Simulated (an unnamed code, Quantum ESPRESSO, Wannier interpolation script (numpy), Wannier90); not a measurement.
# ZrPt: intrinsic spin Hall effect, part 3 of 3

How well does ZrPt turn a charge current into a spin current?

Quantum ESPRESSO and Wannier90; PBE, plane waves, spinors with spin–orbit coupling; Wannier interpolation.

So far. Step 9 (Sums over the zone): The model follows the run's bands within 1.5 eV of the Fermi energy to 21 meV r.m.s. and 120 meV at worst, inside the 50 and 400 meV that were set as limits. Step 9 (Sums over the zone): On the meshes from coarse to fine the spin Hall component z:xy at 100 K reads -43, 28 and 78 (hbar/e) S/cm. The last step changes it by about 64 %, so the sum is not converged.

## (10) Spin Hall conductivity by postw90

Level of this step: PBE plane-wave DFT on spinors with spin-orbit coupling, PseudoDojo norm-conserving fully relativistic potentials; Wannier interpolation, rigid bands, intrinsic parts (Wannier90).

postw90 gives one component by its own formula, as a check of size and sign.

w.win reads:

```
(the same file with)
berry = true
berry_task = shc
shc_method = qiao
berry_kmesh = 12 12 9
shc_alpha = 3
shc_beta = 1
shc_gamma = 2
kubo_adpt_smr = false
kubo_smr_fixed_en_width = 0.02
fermi_energy_min = 17.1016
fermi_energy_max = 19.1016
fermi_energy_step = 0.1
```

On the command line:

```console
OMP_NUM_THREADS=1 mpirun -n 4 postw90.x w > shc.out
```

Output:

```text
[excerpt: banners, tables of k-points and intermediate centres left out]
                                    SYSTEM
                                    ------
                              Lattice Vectors (Ang)
                    a_1     1.716663  -5.203408   0.000000
                    a_2     1.716663   5.203408   0.000000
                    a_3     0.000000   0.000000   4.282432
                   Unit Cell Volume:      76.50559  (Ang^3)
                        Reciprocal-Space Vectors (Ang^-1)
                    b_1     1.830058  -0.603757   0.000000
                    b_2     1.830058   0.603757  -0.000000
                    b_3    -0.000000   0.000000   1.467200
 *----------------------------------------------------------------------------*
 |   Site       Fractional Coordinate          Cartesian Coordinate (Ang)     |
 +----------------------------------------------------------------------------+
 | zr   1   0.85875   0.14125   0.75000   |    1.71666  -3.73344   3.21182    |
 | zr   2   0.14125   0.85875   0.25000   |    1.71666   3.73344   1.07061    |
 | pt   1   0.59226   0.40774   0.75000   |    1.71666  -0.96018   3.21182    |
 | pt   2   0.40774   0.59226   0.25000   |    1.71666   0.96018   1.07061    |
 *----------------------------------------------------------------------------*
 *-------------------------------- POSTW90 -----------------------------------*
 |  Number of Wannier Functions               :                72             |
 |  Number of electrons per state             :                 1             |
 |  Scissor shift applied to conduction bands :             0.000             |
 |  Number of valence bands                   :       not defined             |
 |  Fermi energy     :      21 steps from   17.102 to   19.102 eV             |
[... cut ...]
 +----------------------------------------------------------------------------+
 | Completeness relation is fully satisfied [Eq. (B1), PRB 56, 12847 (1997)]  |
 +----------------------------------------------------------------------------+
 |                  b_k Vectors (Ang^-1) and Weights (Ang^2)                  |
 |                  ----------------------------------------                  |
 |            No.         b_k(x)      b_k(y)      b_k(z)        w_b           |
 |            ---        --------------------------------     --------        |
 +----------------------------------------------------------------------------+
 |                           b_k Directions (Ang^-1)                          |
 |                           -----------------------                          |
 |            No.           x           y           z                         |
 |            ---        --------------------------------                     |
 +----------------------------------------------------------------------------+
 Reading restart information from file w.chk :
 written on   at 20:30:03 ... done
 Reading overlaps from w.mmn in get_AA_R
 Reading spin matrices from w.spn in get_SS_R : Created
 Reading spin matrices from w.spn in get_SHC_R : Created
 Reading overlaps from w.mmn in get_SHC_R
 Properties calculated in module  b e r r y
   * Spin Hall Conductivity
     Qiao's SHC (Phys.Rev.B 98.214402)
     Fermi energy scan
 Calculation started
 Interpolation grid: 12 12 9
 Using fixed smearing
       fixed smearing width    0.020 eV
 Output data files related to Spin Hall conductivity:
   * w-shc-fermiscan.dat
 All done: postw90 exiting
```

Hardware: 4 MPI ranks of Arm Neoverse V2, shared host.

T = 0 K, mesh [12, 12, 9]. The spin Hall conductivity, y:zx by shift of the Fermi energy, zero at the Fermi energy typed for the model:

| shift of the Fermi energy (eV) | spin Hall conductivity, y:zx ((hbar/e) S/cm) |
| --- | --- |
| -1.000 | 356 |
| -0.900 | -242 |
| -0.800 | -482 |
| -0.700 | -321 |
| -0.600 | -142 |
| -0.500 | -20.1 |
| -0.400 | -109 |
| -0.300 | -151 |
| -0.200 | -453 |
| -0.100 | -247 |
| 0.000 | -87 |
| 0.100 | -183 |
| 0.200 | -94.3 |
| 0.300 | 51.6 |
| 0.400 | 58.3 |
| 0.500 | 50.9 |
| 0.600 | -5.6 |
| 0.700 | 93.8 |
| 0.800 | -195 |
| 0.900 | -161 |
| 1.000 | 63.3 |

The scan is centred on the Fermi energy typed for the model. At zero temperature and on this coarse mesh it is a rough check: at zero shift it gives -87, and the dense sum at 100 K gave -230 for this component.

## (11) Results

| Quantity | Value |
| --- | --- |
| spin Hall conductivity z:xy (spin:current,field) at 100 K | 78 (hbar/e) S/cm |
| orbital Hall conductivity z:xy at 100 K, atom-centred L of all projected shells | 2676 (hbar/e) S/cm |
| Wannier functions | 72, miss along the path 21 meV r.m.s. near the Fermi energy |

The spin Hall conductivity z:xy is 78 (hbar/e) S/cm (in doubt, see below). The largest component of the tensor is another one, y:zx with -230 on the last mesh and -134 on the one before. In doubt: the spin Hall value (not converged in the mesh; on the coarsest mesh the averaging over the point group removed a part that isn't small against it). Only the intrinsic part is computed; wherever there are carriers, scattering adds side-jump and skew parts of either sign. The cell comes from a database of computed structures and need not be a phase that has been made.

[Logs and program files are shortened in this print: banners, set-up blocks, solver, clock and traceback lines can be left out without a mark of their own.]

[Logs are printed without paths, hosts, clocks, repeated set-up lines and the standing remarks that a program may print on its own settings, such as how far it seeks lower states.]

[Hosts, paths, dates, database ids (printed as entryN), source tags and the programs' standing remarks are cut or masked in the printed files.]

[Where a cell is said to come from a database of computed structures, the database is the Materials Project.]

[Lattice constants of own cells that a recipe calls measured were typed without a cited source.]

[This study's Quantum ESPRESSO runs used version 7.5.]
